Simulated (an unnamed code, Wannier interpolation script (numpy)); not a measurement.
# CuPd: Hall response under strain, part 2 of 2

Aim: follow the Hall conductivities of CuPd as the cell is strained.

unnamed code; PBE, plane waves, spinors with spin–orbit coupling; Wannier interpolation.

So far. Step 7 (Berry-phase sums): The model follows the run's bands within 1.5 eV of the Fermi energy to 3.7 meV r.m.s. and 30 meV at worst, inside the 50 and 400 meV that were set as limits. Step 7 (Berry-phase sums): On the meshes from coarse to fine the spin Hall component z:xy at 300 K reads 486, 948 and 834 (hbar/e) S/cm. The last step changes it by about 14 %, so the sum is not converged.

**8. Self-consistent run, the unnamed code**

Level of this step: PBE plane-wave DFT on spinors with spin-orbit coupling, PAW potentials (unnamed code).

The cell is changed (volume strain +0.060, counted from the unstrained cell), and the chain is run anew.

The cell differs from the one that the last finished run ended in (a 4.544 → 4.588 Å, b 4.544 → 4.588 Å, c 4.544 → 4.588 Å).

Contents of input.yaml:

```yaml
crystal:
  lattice:
    - [1.38114367, 0.79740367, 4.30170041]
    - [-1.38114367, 0.79740367, 4.30170041]
    - [0.0, -1.59480734, 4.30170041]
  atoms:
    - { symbol: Cu, position: [0.0, 0.0, 0.0] }
    - { symbol: Pd, position: [0.5, 0.5, 0.5] }
kpoints:
  mp_grid: { grid: [9, 9, 9] }
  band_path:
    path:
      - [0.0, 0.0, 0.0]
      - [0.5, 0.5, 0.5]
      - [0.8104254543, 0.1895745457, 0.5]
      - [0.4999999999, -0.1895745456, 0.1895745456]
      - [0.5, 1.0e-10, 0.0]
      - [0.0, 0.0, 0.0]
    npoints: 15
scf:
  occupations: { method: fermi_dirac, width: 0.05 }
  n_extra_bands: 17
  max_iter: 120
hamiltonian:
  xc: pbe
magnetization:
  noncollinear: true
  spin_orbit: true
output:
  write_bands: true
  eigenvalues: true
checkpoint:
  write: ck
```

Started as:

```sh
$ dft run input.yaml --threads 2 --pin off --max-ram 5120MiB --backend cpu --events-out ev --progress --plain --runs-dir out
```

Numbers of over 12 decimals in the logs are rounded to 6 here.

What it wrote:

```text
[...]
Crystal: 2 atoms, lattice volume = 28.426 Å³
Basis set: ecut = 420 eV, 549 PW (Γ), FFT grids on a1−a3, a2−a3, a3
Bands: 54, of which v1, the nominal top of the filled ones, is band 37 counted from 1 (36 counted from 0)
Symmetry: 12 space group operations + 12 with time reversal
[...]
k-points: 85 of 729
[...]
k-point 0: bands = [... 33 lower, 15.4120, 16.2852, 16.2852, 16.4484, 16.4484, 17.5341, 17.5341, 22.8899, ... 13 higher]
  k-point 1: bands = [... 33 lower, 15.4304, 15.4838, 15.4838, 16.2869, 16.2869, 18.7604, 18.7604, 23.0607, ... 13 higher]
  k-point 2: bands = [... 33 lower, 15.2696, 15.6588, 15.6588, 16.0762, 16.0762, 20.3825, 20.3825, 23.8041, ... 13 higher]
  k-point 84: bands = [... 33 lower, 15.1192, 15.3366, 15.3366, 15.8605, 15.8605, 16.1737, 16.1737, 30.2266, ... 13 higher]
[key lines of the parts left out:]
SCF converged after 10 iterations
Magnetization: |M| = 0.0000 μB,  M = (+0.0000, +0.0000, +0.0000) μB
Free energy (F): -13600.647309 eV
Fermi energy:    16.817618 eV
```

Elapsed: 37 s, on 2 threads of Arm Neoverse N1, shared host; peak memory 0.57 GiB.

This step gave:

| Item | Value |
| --- | --- |
| Fermi energy | 16.82 eV |

The run, held to time reversal, converged; its Fermi energy lies at 16.82 eV on this program's zero.

**9. Wannier functions**

The Wannier step is made anew for this run.

Trial orbitals: Cu 4s, Cu 4p, Cu 3d, Pd 5s, Pd 5p and Pd 4d (36 spinor functions). The windows are counted from the Fermi energy of the run before: outer to 42.4 eV above it, frozen to 3.0 eV.

input.yaml, the sections that differ from step 8:

```yaml
kpoints:
  mp_grid: { grid: [9, 9, 9] }
checkpoint:
  read: ck
output:
  wannier:
    kmesh: [6, 6, 6]
    projections:
      - { species: Cu, l: s, shell: 4 }
      - { species: Cu, l: p, shell: 4 }
      - { species: Cu, l: d, shell: 3 }
      - { species: Pd, l: s, shell: 5 }
      - { species: Pd, l: p, shell: 5 }
      - { species: Pd, l: d, shell: 4 }
    seedname: w
    disentanglement: { window: [9.03, 59.22], frozen_window: [9.03, 19.82] }
# crystal, scf, hamiltonian, magnetization: as in step 8
```

What it wrote:

```text
[...]
Crystal: 2 atoms, lattice volume = 28.426 Å³
Basis set: ecut = 420 eV, 549 PW (Γ), FFT grids on a1−a3, a2−a3, a3
Bands: 54, of which v1, the nominal top of the filled ones, is band 37 counted from 1 (36 counted from 0)
Symmetry: 12 space group operations + 12 with time reversal
[...]
k-points: 85 of 729
[...]
k-point 0: bands = [... 33 lower, 15.4120, 16.2852, 16.2852, 16.4484, 16.4484, 17.5341, 17.5341, 22.8899, ... 13 higher]
  k-point 1: bands = [... 33 lower, 15.4304, 15.4838, 15.4838, 16.2869, 16.2869, 18.7604, 18.7604, 23.0607, ... 13 higher]
  k-point 2: bands = [... 33 lower, 15.2696, 15.6588, 15.6588, 16.0762, 16.0762, 20.3825, 20.3825, 23.8040, ... 13 higher]
  k-point 84: bands = [... 33 lower, 15.1192, 15.3366, 15.3366, 15.8605, 15.8605, 16.1737, 16.1737, 30.2266, ... 13 higher]
[key lines of the parts left out:]
SCF converged after 3 iterations
Magnetization: |M| = 0.0000 μB,  M = (+0.0000, +0.0000, +0.0000) μB
Free energy (F): -13600.647309 eV
Fermi energy:    16.817623 eV
```

Run time: 2 min. Hardware: 2 threads; peak memory 1.4 GiB.

The run wrote the overlaps, projections and energies for the next step.

**10. Berry-phase sums**

The script again builds its own model from the overlaps and sums it.

Contents of berry.in:

```
seed = w
model = projections
fermi_energy = 16.81762
temperature = 300
threads = 2
electrons = 21
meshes = 12 12 12  30 30 30  42 42 42
reduce_mesh = true
outer_window = 9.03 57.63
frozen_window = 9.03 19.82
subspace_iterations = 15
spread_steps = 150
start = atomic
broadening = 0.2
bands_file = bands.tsv
path = 0 0 0  0.5 0.5 0.5  0.81042545 0.18957455 0.5  0.5 -0.18957455 0.18957455  0.5 1e-10 -0  0 0 0
check_window = 1.5
```

Started as:

```sh
$ python berry.py berry.in
```

What it wrote:

```text
Wannier interpolation of Berry-phase quantities

 bands 86, functions 36, k-points 216 (6 6 6), neighbours 8
 states in the outer window: 60 to 68; frozen: 20 to 24
 subspace: Omega_I = 23.4418 A^2 after 15 iterations; least singular value of the projections 4.77e-02; spread descent 62 steps; share on the trial orbitals 0.9918
 total spread 38.1999 A^2
   n      centre (A)                     spread (A^2)
   1    0.0000    0.0000    0.0000     1.3560
   2    0.0000    0.0000    0.0000     1.3560
   3    0.0000    0.0000    0.0000     1.6635
   4    0.0000    0.0000    0.0000     1.6635
   5    0.0000    0.0000    0.0000     1.5643
   6    0.0000    0.0000    0.0000     1.5643
[...]
sums are averaged over 24 operations of the point group (12 with time reversal)
 Fermi level of the model for 21 electrons at 300 K: 16.7988 eV (-19 meV from the typed one)

 bands on the path within 1.5 eV of the Fermi level: miss against the run's own, r.m.s. 3.4 meV, largest 29 meV (986 levels)
 model ready after 62 s

 anomalous Hall conductivity at the Fermi level (S/cm)
   mesh            T = 0: yz          zx          xy    |  T: yz          zx          xy       seconds   points summed
   12   12   12          0.0         0.0         0.0  |         0.0         0.0         0.0       4.8      1728
   30   30   30          0.0         0.0         0.0  |         0.0         0.0         0.0      11.7      4104
   42   42   42          0.0         0.0         0.0  |         0.0         0.0         0.0      25.4      9504
 mesh 12 12 12: spin Hall z:xy x:yz y:zx     511.3     401.4     393.3; orbital   -1246.7   -2263.8   -1498.2; Nernst   0.000   0.000   0.000
 mesh 30 30 30: spin Hall z:xy x:yz y:zx     971.7     553.0     531.5; orbital   -1493.2   -2151.3   -1447.9; Nernst   0.000   0.000   0.000
 mesh 42 42 42: spin Hall z:xy x:yz y:zx     859.3     498.0     480.2; orbital   -1489.1   -2134.2   -1490.9; Nernst   0.000   0.000   0.000
 largest part removed by the averaging on the shifted mesh 12 12 12 (noise of model and mesh): ahc 0, shc 27, ohc 270

 at the Fermi level, T = 300 K: states below 21.012, density of states 0.958 /eV a cell
[...]
plasma energies xx yy zz (eV):    5.701    5.701    5.520
[...]
spin Hall conductivity ((hbar/e) S/cm); rows current, columns field
   x       -19.3        0.0        0.0
             0.0       19.3      498.0
             0.0     -480.2        0.0
   y         0.0       19.3     -498.0
            19.3        0.0        0.0
           480.2        0.0        0.0
   z         0.0      859.3        0.0
          -859.3        0.0        0.0
             0.0        0.0        0.0
 orbital (atom-centred) Hall conductivity ((hbar/e) S/cm); rows current, columns field
   x       -52.6        0.0        0.0
             0.0       52.6    -2134.2
             0.0     1490.9        0.0
   y         0.0       52.6     2134.2
            52.6        0.0        0.0
         -1490.9        0.0        0.0
   z         0.0    -1489.1        0.0
          1489.1        0.0        0.0
             0.0        0.0        0.0
[...]
done after 104 s
```

It took 1.7 min on 2 threads; peak memory 0.98 GiB.

The model follows the run's bands within 1.5 eV of the Fermi energy to 3.4 meV r.m.s. and 29 meV at worst, inside the 50 and 400 meV that were set as limits.

On the meshes from coarse to fine the spin Hall component z:xy at 300 K reads 511, 972 and 859 (hbar/e) S/cm. The last step changes it by about 13 %, so the sum is not converged.

**11. The runs together**

| run | spin Hall conductivity ((hbar/e) S/cm) | miss along the path near the Fermi energy, r.m.s. (eV) | core-minutes |
| --- | --- | --- | --- |
| unstrained | 807 | 0.00432 | 9.1 |
| volume strain +0.030 | 834 | 0.00372 | 10.0 |
| volume strain +0.060 | 859 | 0.00338 | 8.7 |

The runs together, line z:xy. Table of spin Hall conductivity, z:xy by shift of the Fermi energy, zero at the neutral filling; values in (hbar/e) S/cm:

| shift of the Fermi energy (eV) | unstrained | volume strain +0.030 | volume strain +0.060 |
| --- | --- | --- | --- |
| -1.50 | 433 | 242 | 225 |
| -1.40 | 646 | 616 | 454 |
| -1.35 | 735 | 699 | 632 |
| -1.25 | 953 | 876 | 816 |
| -1.20 | 946 | 923 | 897 |
| -1.10 | 685 | 750 | 785 |
| -1.00 | 548 | 612 | 591 |
| -0.95 | 410 | 527 | 550 |
| -0.85 | 549 | 483 | 427 |
| -0.75 | 996 | 947 | 874 |
| -0.70 | 1180 | 1119 | 1076 |
| -0.60 | 1384 | 1388 | 1363 |
| -0.55 | 1348 | 1426 | 1430 |
| -0.45 | 1035 | 1112 | 1198 |
| -0.35 | 1044 | 975 | 982 |
| -0.30 | 1005 | 1038 | 1038 |
| -0.20 | 864 | 970 | 996 |
| -0.10 | 863 | 864 | 888 |
| -0.05 | 845 | 853 | 877 |
| 0.00 | 807 | 834 | 859 |
| 0.05 | 762 | 797 | 815 |
| 0.10 | 707 | 734 | 732 |
| 0.20 | 531 | 515 | 510 |
| 0.30 | 384 | 376 | 368 |
| 0.35 | 342 | 340 | 334 |
| 0.45 | 283 | 278 | 273 |
| 0.55 | 240 | 235 | 232 |
| 0.60 | 223 | 219 | 215 |
| 0.70 | 195 | 192 | 188 |
| 0.75 | 184 | 180 | 176 |
| 0.85 | 163 | 160 | 156 |
| 0.95 | 146 | 144 | 140 |
| 1.00 | 139 | 136 | 133 |
| 1.10 | 126 | 123 | 121 |
| 1.20 | 115 | 112 | 110 |
| 1.25 | 110 | 108 | 105 |
| 1.35 | 101 | 99.2 | 96.8 |
| 1.40 | 97.1 | 95.1 | 92.8 |
| 1.50 | 90.8 | 86.9 | 85.4 |

The three components z:xy, x:yz and y:zx, in (ħ/e) S/cm:

| run | z:xy | x:yz | y:zx |
| --- | --- | --- | --- |
| unstrained | 807 | 506 | 489 |
| volume strain +0.030 | 834 | 494 | 475 |
| volume strain +0.060 | 859 | 498 | 480 |

**12. Outcome**

```
spin Hall conductivity z:xy, unstrained           : 807 (hbar/e) S/cm, in doubt
spin Hall conductivity z:xy, volume strain +0.030 : 834 (hbar/e) S/cm, in doubt
spin Hall conductivity z:xy, volume strain +0.060 : 859 (hbar/e) S/cm, in doubt
```

In words: The component that moves most, z:xy, spans 807 to 859 (ħ/e) S/cm over the 3 runs whose values stand. Atoms moved with the cell and were not relaxed. In doubt for unstrained: the spin Hall value (not converged in the mesh). In doubt for volume strain +0.030: the spin Hall value (not converged in the mesh). In doubt for volume strain +0.060: the spin Hall value (not converged in the mesh). The key l_leaves_out is set in some of the runs alone, so the orbital Hall values in their logs rest on different operators. Some of the Wannier steps also ran the program's own minimisation, which adds to their cost and isn't used in the sums. Only the intrinsic part is computed; wherever there are carriers, scattering adds side-jump and skew parts of either sign. The cell comes from a database of computed structures and need not be a phase that has been made.

[Logs and program files are shortened in this print: banners, set-up blocks, solver, clock and traceback lines can be left out without a mark of their own.]

[Logs are printed without paths, hosts, clocks, repeated set-up lines and the standing remarks that a program may print on its own settings, such as how far it seeks lower states.]

[Hosts, paths, dates, database ids (printed as entryN), source tags and the programs' standing remarks are cut or masked in the printed files.]

[Where a cell is said to come from a database of computed structures, the database is the Materials Project.]

[Lattice constants of own cells that a recipe calls measured were typed without a cited source.]
